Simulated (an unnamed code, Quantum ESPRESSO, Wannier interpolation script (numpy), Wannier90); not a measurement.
# PdRh in the unnamed code and in Quantum ESPRESSO with Wannier90, part 2 of 2

The same cell of PdRh goes through two programs. Which numbers are robust?

unnamed code, and Quantum ESPRESSO with Wannier90; PBE, plane waves, spinors with spin–orbit coupling; Wannier interpolation.

So far. Step 4 (Sums over the zone): On the meshes from coarse to fine the spin Hall component z:xy at 300 K reads 961, 967 and 1098 (hbar/e) S/cm. The last step changes it by about 12 %, so the sum is not converged. Step 5 (Self-consistent run, Quantum ESPRESSO): The run, held to time reversal, converged; its Fermi energy lies at 20.20 eV on this program's zero.

In doubt: a PseudoDojo file used here is known to give poor structures and forces (step 9), which bears on pressures, cells, forces and phonons.

**9. Berry-phase sums**

Level of this step: Wannier interpolation of PBE plane-wave DFT on spinors with spin-orbit coupling, PseudoDojo norm-conserving fully relativistic potentials; rigid bands, intrinsic parts (Wannier interpolation script (numpy)).

The same sums are made on Wannier90's model.

A script takes Wannier90's subspace and gauge as they are, with no iterations of its own, and reads the exact spin matrices. Pairs of states closer than 0.02 eV are damped in the spin and orbital sums (the key broadening serves the optics alone). Meshes are rounded to multiples of the Wannier mesh, and the results are averaged over the point group, which imposes its zeros and equalities. The key l_leaves_out drops the listed p shells from the orbital operator. 

File berry.in:

```
seed = w
model = wannier90
reduce_mesh = true
fermi_energy = 20.19635
temperature = 300
threads = 4
electrons = 19
meshes = 18 18 18  42 42 42  66 66 66
outer_window = 12.68 63.66
frozen_window = 12.68 23.2
l_leaves_out = 2 5  # p shells of the metals
broadening = 0.05
```

The run is started by

```console
$ python berry.py berry.in
```

Output:

```text
Wannier interpolation of Berry-phase quantities

 bands 74, functions 36, k-points 216 (6 6 6), neighbours 8
 states in the outer window: 66 to 72; frozen: 20 to 24
 subspace: Omega_I = 27.2988 A^2 [...]; least singular value of the projections 1.49e-01; [...]; share on the trial orbitals 0.9948
 total spread 47.7010 A^2
   n      centre (A)                     spread (A^2)
   1    0.0000    0.0000    0.0000     1.9561
   2    0.0000    0.0000    0.0000     1.9561
   3    0.0000    0.0000    0.0000     2.1037
   4    0.0000    0.0000    0.0000     2.1037
   5    0.0000    0.0000    0.0000     2.0124
   6    0.0000    0.0000    0.0000     2.0124
[...]
sums are averaged over 24 operations of the point group (12 with time reversal)
 Fermi level of the model for 19 electrons at 300 K: 20.2112 eV (+15 meV from the typed one)
 model ready after 8 s

 anomalous Hall conductivity at the Fermi level (S/cm)
   mesh            T = 0: yz          zx          xy    |  T: yz          zx          xy       seconds   points summed
   18   18   18          0.0         0.0         0.0  |         0.0         0.0         0.0       4.0      5832
   42   42   42          0.0         0.0         0.0  |         0.0         0.0         0.0       6.2      9504
   66   66   66          0.0         0.0         0.0  |         0.0         0.0         0.0      20.6     31536
 mesh 18 18 18: spin Hall z:xy x:yz y:zx     958.0    1289.9    1301.6; orbital    2101.7    1194.8    2362.0; Nernst   0.000   0.000   0.000
 mesh 42 42 42: spin Hall z:xy x:yz y:zx     983.6    1322.9    1323.2; orbital    2182.1    1231.3    2319.6; Nernst   0.000   0.000   0.000
 mesh 66 66 66: spin Hall z:xy x:yz y:zx    1089.2    1316.9    1326.5; orbital    2194.4    1207.6    2321.9; Nernst   0.000   0.000   0.000
 largest part removed by the averaging on the shifted mesh 18 18 18 (noise of model and mesh): ahc 0, shc 187, ohc 164

 at the Fermi level, T = 300 K: states below 19.003, density of states 3.765 /eV a cell
[...]
plasma energies xx yy zz (eV):    7.046    7.046    6.939
[...]
spin Hall conductivity ((hbar/e) S/cm); rows current, columns field
   x       -28.1        0.0        0.0
             0.0       28.1     1316.9
             0.0    -1326.5        0.0
   y         0.0       28.1    -1316.9
            28.1        0.0        0.0
          1326.5        0.0        0.0
   z         0.0     1089.2        0.0
         -1089.2        0.0        0.0
             0.0        0.0        0.0
 orbital (atom-centred) Hall conductivity ((hbar/e) S/cm); rows current, columns field
   x       464.9        0.0        0.0
             0.0     -464.9     1207.6
             0.0    -2321.9        0.0
   y         0.0     -464.9    -1207.6
          -464.9        0.0        0.0
          2321.9        0.0        0.0
   z         0.0     2194.4        0.0
         -2194.4        0.0        0.0
             0.0        0.0        0.0
[...]
done after 39 s
```

Elapsed: 40 s, on 4 threads of Arm Neoverse V2, shared host; peak memory 0.74 GiB.

The model follows the run's bands within 1.5 eV of the Fermi energy to 4.5 meV r.m.s. and 56 meV at worst, inside the 50 and 400 meV that were set as limits.

On the meshes from coarse to fine the spin Hall component z:xy at 300 K reads 958, 984 and 1089 (hbar/e) S/cm. The last step changes it by about 10 %.

**10. The two chains compared**

Potentials: PAW in the unnamed code, norm-conserving in Quantum ESPRESSO. Cutoffs 420 and 1020.4 eV, self-consistent meshes 9×9×9 and 9×9×9, smearing 0.05 and 0.05 eV.

```tsv
quantity	unnamed code	Quantum ESPRESSO
spin Hall conductivity ((hbar/e) S/cm)	1098	1089
miss along the path near the Fermi energy, r.m.s. (eV)	0.003411	0.0045
```

The runs together, line z:xy. Table of spin Hall conductivity, z:xy by shift of the Fermi energy, zero at the neutral filling; values in (hbar/e) S/cm:

```tsv
shift of the Fermi energy (eV)	unnamed code	Quantum ESPRESSO
-1.50	62.8	65.1
-1.35	106	109
-1.20	-30.9	-31.5
-1.05	86.2	81.5
-0.95	220	212
-0.80	345	337
-0.65	502	494
-0.50	851	844
-0.35	1092	1090
-0.20	968	967
-0.05	947	928
0.00	1098	1089
0.05	1247	1238
0.20	1481	1471
0.35	1278	1268
0.50	1077	1070
0.65	760	758
0.80	596	598
0.95	389	388
1.05	310	308
1.20	246	244
1.35	207	205
1.50	179	178
```

**11. By hand**

The volume an atom is 14.81 Å³, and its cube root, d = 2.46 Å, serves as a length scale. One conductance quantum over that length gives (e²/h)/d = 3.874×10⁻⁵ S / 2.46×10⁻⁸ cm = 1575 S/cm. The computed 1089 (ħ/e) × S/cm is 0.69 of that. For a sample with a resistivity of 50 μΩ cm (σ = 2×10⁴ S/cm, a value assumed for the example) the spin Hall angle, θ = (2e/ħ) σ_s/σ, would be 2 × 1089/20000 = 11 %; authors who leave out the factor 2 quote half of that.

**12. Outcome**

| Property | Result |
| --- | --- |
| spin Hall conductivity, the unnamed code | 1098 (hbar/e) S/cm |
| spin Hall conductivity, Quantum ESPRESSO | 1089 (hbar/e) S/cm |

In words: The spin Hall conductivities, 1098 and 1089, differ by 0.82 % of the larger, which lies inside the last mesh step of the sums (131), so no difference between the programs is shown. Along the transition series the intrinsic spin Hall conductivity tends to be negative up to about seven s and d electrons an atom and positive beyond, following the sign of L·S. This crystal has 9.5, and its sign follows the trend. Over the scan the two curves (z:xy) lie furthest apart at a shift of -0.05 eV (947 against 928), which is 1.3 % of the larger curve's peak. Both models are summed by one script on like meshes, so this tests the states and the Wannier functions, not the sum. The spin operators differ too: projected for the unnamed code, exact for Quantum ESPRESSO. postw90, at 0 K, on coarse meshes and at the typed Fermi energy, gives a spin Hall component z:xy of 915 on 18×18×18; sums at 0 K on such meshes scatter, so these are rough checks. The orbital Hall values in the logs, 2372 and 2194, use the same shells but different trial orbitals. Only the intrinsic part is computed; wherever there are carriers, scattering adds side-jump and skew parts of either sign. The cell comes from a database of computed structures and need not be a phase that has been made.

[Logs and program files are shortened in this print: banners, set-up blocks, solver, clock and traceback lines can be left out without a mark of their own.]

[Logs are printed without paths, hosts, clocks, repeated set-up lines and the standing remarks that a program may print on its own settings, such as how far it seeks lower states.]

[Hosts, paths, dates, database ids (printed as entryN), source tags and the programs' standing remarks are cut or masked in the printed files.]

[Where a cell is said to come from a database of computed structures, the database is the Materials Project.]

[Lattice constants of own cells that a recipe calls measured were typed without a cited source.]

[This study's Quantum ESPRESSO runs used version 7.5.]
